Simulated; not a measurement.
# Bands by layer and vacuum level of monolayer HfNCl

How far below the vacuum do the levels of monolayer HfNCl lie, and where along the normal do they sit? Spin–orbit coupling is left out of the bands unless a step names it.

Method: DFT, PBEsol, plane-wave PAW, default files, scalar-relativistic.

Most raw output is cut from this account.

### Step 1. Starting point

The cell holds 6 atoms: 2 Cl, 2 Hf and 2 N. Cell: a = 3.565 Å, b = 3.565 Å, c = 21.205 Å, α = 90.0°, β = 90.0°, γ = 120.0°. It derives from HfNCl. How the cell was made: sheets cut from a layered crystal; 1 sheet; fields of 0 to 0.4 V/Å follow. Regions: L1, 1 atom (1 Cl); L2, 2 atoms (1 N and 1 Hf); L3, 2 atoms (1 Hf and 1 N); rest, 1 atom (1 Cl). Vacuum lies along c.

### Step 2. Relaxation

The cut or typed positions aren't at rest, and spectra shift with geometry, so the relaxation comes first. A dispersion term is on.

input.yaml

```yaml
crystal:
  lattice:
    - [3.564586897, 0.0, 0.0]
    - [-1.782293448, 3.087022806, 0.0]
    - [0.0, 0.0, 21.2052067751]
  atoms:
    - { symbol: Cl, position: [0.333333333, 0.666666667, 0.646313281] }
    - { symbol: Hf, position: [0.666666667, 0.333333333, 0.561207377] }
    - { symbol: "N", position: [0.0, 0.0, 0.540272788] }
    - { symbol: "N", position: [0.666666667, 0.333333333, 0.459727212] }
    - { symbol: Hf, position: [0.0, 0.0, 0.438792623] }
    - { symbol: Cl, position: [0.333333333, 0.666666667, 0.353686719] }
kpoints:
  mp_grid: { grid: [6, 6, 1] }
scf:
  occupations: { method: fermi_dirac, width: 0.02 }
  n_extra_bands: 8
hamiltonian:
  xc: pbesol
  pseudopotentials: { kind: paw }
  dispersion: d3bj
output:
  forces: true
  write_potential: true
  volumetric_format: []
relax:
  f_tol: 0.03
  max_steps: 45
```

Run with:

```bash
$ dft run input.yaml --threads 4 --pin off --max-ram 11264MiB --backend cpu --events-out ev --progress --plain --runs-dir out
```

Elapsed: 4 s, on 4 threads of Arm Neoverse V2, shared host; peak memory 0.61 GiB; 15 s of CPU time.

Step by step:

```csv
step,energy less that of the first step (eV),largest force component (eV/Å)
1,0.0000,0.1987
2,0.0032,0.2696
3,-0.0070,0.0309
4,-0.0071,0.0038
```

Relaxation step 2 was tried and not accepted.

Forces are held to the 12 operations that the run works with; a distortion that breaks them can't arise in this run.

The atoms that moved most (Å):

```
atom     dx     dy      dz  length
 Cl6  0.000  0.000   0.035   0.035
 Cl1  0.000  0.000  -0.035   0.035
 Hf2  0.000  0.000  -0.010   0.010
 Hf5  0.000  0.000   0.010   0.010
```

The relaxed structure:

```cif
data_structure
_symmetry_space_group_name_H-M 'P 1'
_symmetry_Int_Tables_number 1
_cell_length_a 3.5646
_cell_length_b 3.5646
_cell_length_c 21.2052
_cell_angle_alpha 90.000
_cell_angle_beta 90.000
_cell_angle_gamma 120.000
_cell_volume 233.34
loop_
_atom_site_label
_atom_site_type_symbol
_atom_site_fract_x
_atom_site_fract_y
_atom_site_fract_z
_atom_site_occupancy
Cl1 Cl 0.33333 0.66667 0.64466 1
Hf2 Hf 0.66667 0.33333 0.56076 1
N3 N 0.00000 0.00000 0.54014 1
N4 N 0.66667 0.33333 0.45986 1
Hf5 Hf 0.00000 0.00000 0.43924 1
Cl6 Cl 0.33333 0.66667 0.35534 1
```

A gap read on the k-mesh alone can miss the band edges.

Numbers from this step:

- free energy: -34087.2930 eV
- Fermi energy: 1.997 eV
- symmetry operations: 12
- gap on the k-mesh: 2.336 eV
- ionisation potential, upper face: 6.678 eV
- upper vacuum level less the lowest empty level (Kohn–Sham affinity): 4.341 eV
- ionisation potential, lower face: 6.678 eV

The relaxation ends 1.2 meV an atom lower, with a largest force component of 0.0038 eV/Å.

### Step 3. Layer-resolved bands, DOS and potential

The main run: bands along the zone's path, the projected DOS and the planar potential.

input.yaml

```yaml
crystal:
  lattice:
    - [3.5645868965, -3.0e-10, 0.0]
    - [-1.782293448, 3.0870228065, 0.0]
    - [0.0, 0.0, 21.2052067751]
  atoms:
    - { symbol: Cl, position: [0.3333333333, 0.6666666667, 0.6446579542] }
    - { symbol: Hf, position: [0.6666666667, 0.3333333333, 0.5607575881] }
    - { symbol: "N", position: [0.0, 0.0, 0.5401408219] }
    - { symbol: "N", position: [0.6666666667, 0.3333333333, 0.4598591781] }
    - { symbol: Hf, position: [0.0, 0.0, 0.4392424119] }
    - { symbol: Cl, position: [0.3333333333, 0.6666666667, 0.3553420458] }
kpoints:
  mp_grid: { grid: [12, 12, 1] }
scf:
  occupations: { method: fermi_dirac, width: 0.02 }
  n_extra_bands: 8
hamiltonian:
  xc: pbesol
  pseudopotentials: { kind: paw }
output:
  forces: true
  write_potential: true
  volumetric_format: []
  dos:
    projected: true
    de: 0.05
    e_range: [-30, 12]
    method: { smearing: { sigma: 0.12, scheme: gaussian } }
  eigenstates:
    kpoints:
      - [0.33333333, 0.33333333, 0.0]
      - [0.31666667, 0.31666667, 0.0]
      - [0.3, 0.3, 0.0]
      - [0.28333333, 0.28333333, 0.0]
      - [0.26666667, 0.26666667, 0.0]
      - [0.25, 0.25, 0.0]
      # [... 40 more points ...]
      - [0.36666667, 0.26666667, 0.0]
      - [0.35, 0.3, 0.0]
    e_range: [-8.0, 6.0]
    unfold:
      supercell_matrix: [[1, 0, 0], [0, 1, 0], [0, 0, 1]]
      layers: { axis: 3, edges: [0.166709, 0.428344, 0.571656, 0.573002, 0.83329] }
```

It took 7.7 s on 4 threads; peak memory 0.73 GiB.

This step gave:

| Item | Value |
| --- | --- |
| free energy | -34086.1096 eV |
| Fermi energy | 2.016 eV |
| zero of energy | valence-band maximum |
| share of occupied states in no projected shell | 0.0029 of the occupied states in the window |

A(k,E), total over k along the path and E. Zero: valence-band maximum.

Values in eV⁻¹, 12 rows by 16 columns, each cell a mean:
```
2.80 2.60 2.03 1.78 2.11 1.97 1.56 1.71 2.21 1.98 2.26 2.46 2.48 2.57 2.76 2.80
0.51 1.02 2.08 2.13 1.76 2.16 2.71 2.51 1.77 1.70 1.71 1.90 2.10 1.91 0.93 0.50
0.88 0.86 1.03 1.27 1.77 2.30 2.43 2.39 2.08 1.67 1.41 1.22 1.10 0.80 0.84 0.88
0.85 0.81 0.25 0.13 0.16 0.22 0.27 0.25 0.18 0.13 0.11 0.12 0.15 0.44 0.84 0.85
0.17 0.11 0.09 0.08 0.09 0.11 0.12 0.11 0.10 0.09 0.08 0.08 0.09 0.09 0.12 0.17
0.55 0.32 0.19 0.22 0.44 0.69 0.74 0.73 0.56 0.28 0.19 0.19 0.22 0.23 0.36 0.55
1.13 1.52 1.58 1.17 0.94 0.97 1.40 1.15 0.96 1.18 1.54 1.84 1.90 1.78 1.53 1.14
2.38 2.45 2.68 3.10 3.34 3.52 2.95 3.29 3.45 3.09 2.83 2.25 1.79 1.93 2.04 2.32
2.43 2.24 2.08 2.27 2.51 1.93 1.65 1.79 2.25 2.58 2.44 2.86 3.32 3.21 3.00 2.52
3.04 3.09 3.14 3.01 2.73 3.20 3.75 3.48 2.86 2.70 2.76 2.59 2.45 2.55 2.79 3.02
1.27 1.16 1.11 1.01 0.85 0.49 0.32 0.38 0.72 0.96 1.00 0.89 0.73 0.87 1.02 1.23
0.10 0.10 0.10 0.09 0.09 0.08 0.08 0.08 0.08 0.09 0.12 0.26 0.46 0.31 0.14 0.10
```
Columns: k along the path (Å⁻¹) from 0 to 2.78; rows upwards: E (eV) from -6.52 to 6.26.

A(k,E), top over k along the path and E. Zero: valence-band maximum.

Ten even steps from '0' (0.01 eV⁻¹) to '9' (1.70 eV⁻¹), each cell a mean:
```
333333444333333334433333333333
444432112443334432234444445544
001223332245554322221122221000
000111222212221222222211111000
110001122333333333211110000011
000000000001111000000000000000
000000000000000000000000000000
000000000000000000000000000000
000000000000000000000000000000
000000000000000000000000000000
000000000111111100000000000000
000011111101110111111111111000
111111111236764322111111111111
123344567897679876532211122221
333223345533233554467776653233
432344554321111345433456665444
899866553345554334443333346788
444555433334444333467765566654
443332222211001222111112211134
001100000000000000011110011210
000000000000000000000011100000
000000000000000000000000000000
```
Columns: k along the path (Å⁻¹) from 0 to 2.78; rows upwards: E (eV) from -6.52 to 6.26.

A(k,E), middle over k along the path and E. Zero: valence-band maximum.

Values in eV⁻¹, 12 rows by 16 columns, each cell a mean:
```
1.26 1.16 0.88 0.78 0.84 0.57 0.32 0.40 0.79 0.80 0.99 1.10 1.12 1.10 1.21 1.26
0.24 0.52 1.14 1.14 0.88 1.00 1.18 1.13 0.86 0.89 0.97 1.10 1.21 1.11 0.49 0.24
0.58 0.59 0.73 0.77 0.98 1.26 1.34 1.31 1.14 0.93 0.84 0.83 0.78 0.57 0.57 0.58
0.64 0.61 0.17 0.07 0.08 0.11 0.14 0.13 0.09 0.07 0.06 0.07 0.10 0.32 0.64 0.64
0.12 0.08 0.05 0.04 0.04 0.05 0.05 0.05 0.05 0.04 0.04 0.05 0.05 0.06 0.08 0.12
0.46 0.25 0.12 0.12 0.24 0.39 0.42 0.41 0.31 0.15 0.11 0.12 0.15 0.16 0.29 0.47
0.81 1.11 1.08 0.67 0.45 0.33 0.37 0.34 0.40 0.61 0.97 1.33 1.43 1.34 1.14 0.82
1.41 1.30 1.30 1.39 1.12 0.88 0.67 0.77 0.98 1.16 1.16 0.88 0.70 0.90 1.12 1.38
0.65 0.61 0.58 0.64 0.87 0.91 0.85 0.88 0.92 0.89 0.98 1.17 1.32 1.14 0.88 0.68
1.06 1.08 1.16 1.38 1.59 1.94 2.21 2.09 1.71 1.36 0.96 0.75 0.69 0.78 0.97 1.06
0.47 0.49 0.56 0.55 0.46 0.28 0.19 0.22 0.40 0.56 0.57 0.45 0.32 0.39 0.44 0.46
0.04 0.04 0.04 0.04 0.04 0.04 0.04 0.04 0.04 0.05 0.06 0.13 0.24 0.15 0.06 0.04
```
Columns: k along the path (Å⁻¹) from 0 to 2.78; rows upwards: E (eV) from -6.52 to 6.26.

Peaks of A(k,E) at the labelled points: for each region the eleven nearest the zero at most, each over 6 % of that point's highest, and the highest may be left out; weight and spread sum the levels within three half widths or 0.3 eV, so near peaks share levels. Peaks of the spectral function, the first 40 of 96 rows:

```csv
point,weight on,E (eV),A (1/eV),weight near the peak,rms spread of levels (eV)
K,total,-4.52,4.51,2,0
K,total,-3.64,5.75,3,0.075
K,total,-3.06,4.743,2,0.02
K,total,-2.2,4.578,2,0
K,total,-1.28,4.447,2,0
K,total,-0.1,2.25,1,0
K,total,2.34,2.201,1,0
K,total,3.6,2.219,1,0
K,total,5.44,4.551,2,0
K,total,5.94,2.965,2,0.163
K,total,6.26,2.847,2,0.163
K,top,-4.52,1.425,0.634,0
K,top,-3.62,2.145,0.965,0.039
K,top,-3.06,2.002,0.876,0.02
K,top,-2.2,0.939,0.394,0
K,top,-1.3,0.784,0.347,0
K,top,2.34,0.247,0.109,0
K,top,3.6,0.343,0.152,0
K,top,5.44,1.264,0.56,0
K,top,5.94,0.769,0.539,0.163
K,top,6.26,0.782,0.539,0.163
K,middle,-4.52,1.635,0.72,0
K,middle,-3.78,2.16,1.06,0.061
K,middle,-3.06,0.719,0.239,0.02
K,middle,-2.2,2.68,1.204,0
K,middle,-1.28,2.836,1.285,0
K,middle,-0.1,1.996,0.908,0
K,middle,2.34,1.675,0.768,0
K,middle,3.6,1.493,0.678,0
K,middle,5.44,1.989,0.866,0
K,middle,5.94,1.398,0.902,0.163
K,middle,6.26,1.255,0.902,0.163
Γ,total,-4,6.478,3,0.035
Γ,total,-3.4,6.073,3,0.057
Γ,total,-2.24,2.487,1,0
Γ,total,-1.28,8.26,4,0.032
Γ,total,0,2.29,1,0
Γ,total,3.46,4.61,3,0.198
Γ,total,3.88,2.844,3,0.198
Γ,total,4.66,4.976,3,0.134
```

The DOS has structure finer than the step of the table below, so its rows give means over 1 eV, whole bins alone (the curve runs from -16.9 to 5.71 eV). Peaks (eV: height): total -10.7: 112; Hf 4f -10.7: 111; Cl 3p -3.8: 4.87, -3.2: 4.37, -2.0: 3.65, -1.4: 3.65; N 2p -3.8: 2.94, -3.2: 2.12, -1.4: 2.82, -0.5: 3.34; Hf 5d 3.7: 3.56, 4.2: 2.87, 4.7: 3.46, 5.4: 3.76.

* holds the states left over by the projection beside any projected weight of its own. Table of DOS by E, zero at the valence-band maximum; means over each step; 7 of 9 lines; values in states/eV/cell:

| E (eV) | total | Hf 4f | Cl 3p | N 2p | Hf 5d | N 2s | Hf 6s |
| --- | --- | --- | --- | --- | --- | --- | --- |
| -16 | 0 | 0 | 0 | 0 | 0 | 0 | 0 |
| -15 | 1.40 | 0.00171 | 0.00711 | 0.00578 | 0.0364 | 0.0539 | 0.190 |
| -14 | 2.61 | 0.00575 | 0.00902 | 0.00679 | 0.172 | 0.0202 | 0.0688 |
| -13 | 2.76 | 0.158 | 0.00499 | 0.0171 | 0.435 | 1.67 | 0.225 |
| -12 | 1.23 | 0.103 | 0.00222 | 0.00156 | 0.259 | 0.806 | 0.0108 |
| -11 | 26.3 | 26.1 | 0.00821 | 0.0569 | 0.0453 | 0.0997 | 0.0162 |
| -10 | 1.67 | 1.57 | 0.00180 | 0.00402 | 0.0274 | 0.0573 | 0.00455 |
| -9 | 0 | 0 | 0 | 0 | 0 | 0 | 0 |
| -8 | 0 | 0 | 0 | 0 | 0 | 0 | 0 |
| -7 | 0 | 0 | 0 | 0 | 0 | 0 | 0 |
| -6 | 0.0487 | 1.3e-4 | 0.0117 | 0.0173 | 0.0134 | 2.9e-5 | 0.00548 |
| -5 | 1.73 | 0.00535 | 0.462 | 0.636 | 0.420 | 0.00599 | 0.156 |
| -4 | 6.13 | 0.00916 | 2.75 | 1.72 | 1.29 | 0.0526 | 0.155 |
| -3 | 5.40 | 0.00955 | 2.85 | 1.24 | 1.07 | 0.0390 | 0.0867 |
| -2 | 5.50 | 0.0181 | 3.13 | 1.60 | 0.606 | 0.0210 | 0.0364 |
| -1 | 3.62 | 0.0144 | 1.21 | 1.82 | 0.492 | 0.00530 | 0.0285 |
| 0 | 1.57 | 0.00594 | 0.271 | 1.08 | 0.153 | 0.00233 | 0.0154 |
| 1 | 0 | 0 | 0 | 0 | 0 | 0 | 0 |
| 2 | 0.109 | 0 | 0.00645 | 0.0133 | 0.0860 | 3.4e-5 | 8.5e-4 |
| 3 | 0.858 | 6.0e-4 | 0.0185 | 0.109 | 0.677 | 0.00345 | 0.0240 |
| 4 | 3.36 | 0.00163 | 0.141 | 0.287 | 2.65 | 0.0287 | 0.108 |
| 5 | 4.20 | 0.00140 | 0.288 | 0.274 | 3.09 | 0.0612 | 0.125 |

This run's widths, added to any smearing of the DOS itself: Gaussian 0.6 eV, Lorentzian 0.2 eV plus 0.03 an eV of depth. Table of intensity by binding energy, zero at the valence-band maximum; values in % of the maximum within 13 eV:

```csv
binding energy (eV),21.2 eV,40.8 eV,1486.7 eV,5414.7 eV,9251.7 eV
-1.0,2.05,2.75,0.109,0.185,0.279
-0.5,5.11,7.72,0.149,0.304,0.494
0.0,22.8,38.2,0.334,0.920,1.62
0.5,44.6,74.0,0.602,1.84,3.24
1.0,53.2,71.5,0.834,2.47,4.28
1.5,83.5,86.6,1.35,3.72,6.36
2.0,85.5,74.8,1.45,3.84,6.51
2.5,73.4,57.3,1.39,3.81,6.57
3.0,86.6,77.1,1.76,5.62,10.1
3.5,99.0,98.1,2.03,6.82,12.4
4.0,88.0,88.9,1.88,6.32,11.6
4.5,47.0,53.1,1.20,3.96,7.47
5.0,26.6,33.7,0.868,2.65,5.09
5.5,12.8,16.6,0.661,1.55,2.79
6.0,4.37,5.65,0.583,0.889,1.31
6.5,2.13,2.91,0.664,0.825,1.05
7.0,1.39,2.17,0.831,0.954,1.13
7.5,1.02,1.94,1.10,1.21,1.37
8.0,0.783,1.97,1.54,1.65,1.80
8.5,0.625,2.31,2.33,2.45,2.62
9.0,0.513,3.20,4.00,4.13,4.31
9.5,0.429,5.82,8.63,8.77,8.98
10.0,-,17.2,28.9,29.1,29.3
10.5,-,49.6,89.1,89.2,89.2
11.0,-,41.4,73.7,73.8,74.0
11.5,-,16.5,20.6,21.3,22.2
12.0,-,21.5,7.81,9.67,12.3
12.5,-,38.7,5.40,9.28,14.7
13.0,-,31.8,3.76,7.87,14.1
13.5,-,17.9,2.59,6.87,13.9
14.0,-,18.7,2.94,11.9,27.0
14.5,-,22.2,3.34,15.8,37.1
15.0,-,11.9,1.95,8.61,20.0
15.5,-,4.67,0.956,3.30,7.33
16.0,-,2.29,0.593,1.58,3.25
16.5,-,1.45,0.438,0.980,1.90
```

Maxima picked by a test of local sharpness, so broad peaks and shoulders can be missing; peaks within 0.45 eV of a curve's cut are left out. Valence peaks, by row:

```csv
photon energy (eV),binding energy (eV),height (% of the maximum within 13 eV),main shell,its share (%)
21.2,3.67,100,Cl 3p,50.89
21.2,1.77,88.11,Cl 3p,56.66
40.8,14.37,22.91,Cl 3s,69.12
40.8,12.62,39.73,N 2s,62.5
40.8,10.67,55.13,Hf 4f,87.42
40.8,3.67,100,N 2p,61.54
40.8,1.57,86.94,N 2p,75.74
40.8,0.57,74.37,N 2p,85.78
1487,10.67,100,Hf 4f,99.81
5415,14.42,16.2,Cl 3s,87.76
5415,10.67,100,Hf 4f,99.15
5415,3.67,6.915,Hf 5d,68.14
9252,14.42,37.81,Cl 3s,90.54
9252,12.67,15.1,N 2s,29.39
9252,10.67,100,Hf 4f,98.19
9252,3.72,12.62,Hf 5d,67.22
```

From the valence-band maximum. Table of planar mean, electrostatic potential by z:

```csv
z (Å),"planar mean, electrostatic potential (eV)"
0.0,6.68
0.5,6.68
1.0,6.68
1.5,6.68
2.0,6.68
2.5,6.68
3.0,6.68
3.5,6.68
4.0,6.68
4.5,6.68
5.0,6.67
5.5,6.64
6.0,6.46
6.5,5.45
7.0,0.186
7.5,-5.01
8.0,-3.23
8.5,-2.62
9.0,-8.67
9.5,-13.9
10.0,-8.81
10.5,0.844
11.0,-3.68
11.5,-13.9
12.0,-11.0
12.5,-5.14
13.0,-1.80
13.5,-4.98
14.0,-2.71
14.5,4.08
15.0,6.24
15.5,6.60
16.0,6.66
16.5,6.67
17.0,6.68
17.5,6.68
18.0,6.68
18.5,6.68
19.0,6.68
19.5,6.68
20.0,6.68
20.5,6.68
21.0,6.68
```

[end of part 1 of 3]

[Logs are printed without paths, hosts, clocks, repeated set-up lines and the standing remarks that a program may print on its own settings, such as how far it seeks lower states.]

[Hosts, paths, dates, database ids (printed as entryN), source tags and the programs' standing remarks are cut or masked in the printed files.]

[Maps of the electrostatic potential energy from the program leave out the sawtooth potential of an applied field or a dipole correction, so their vacuum need not be flat; work functions include it.]
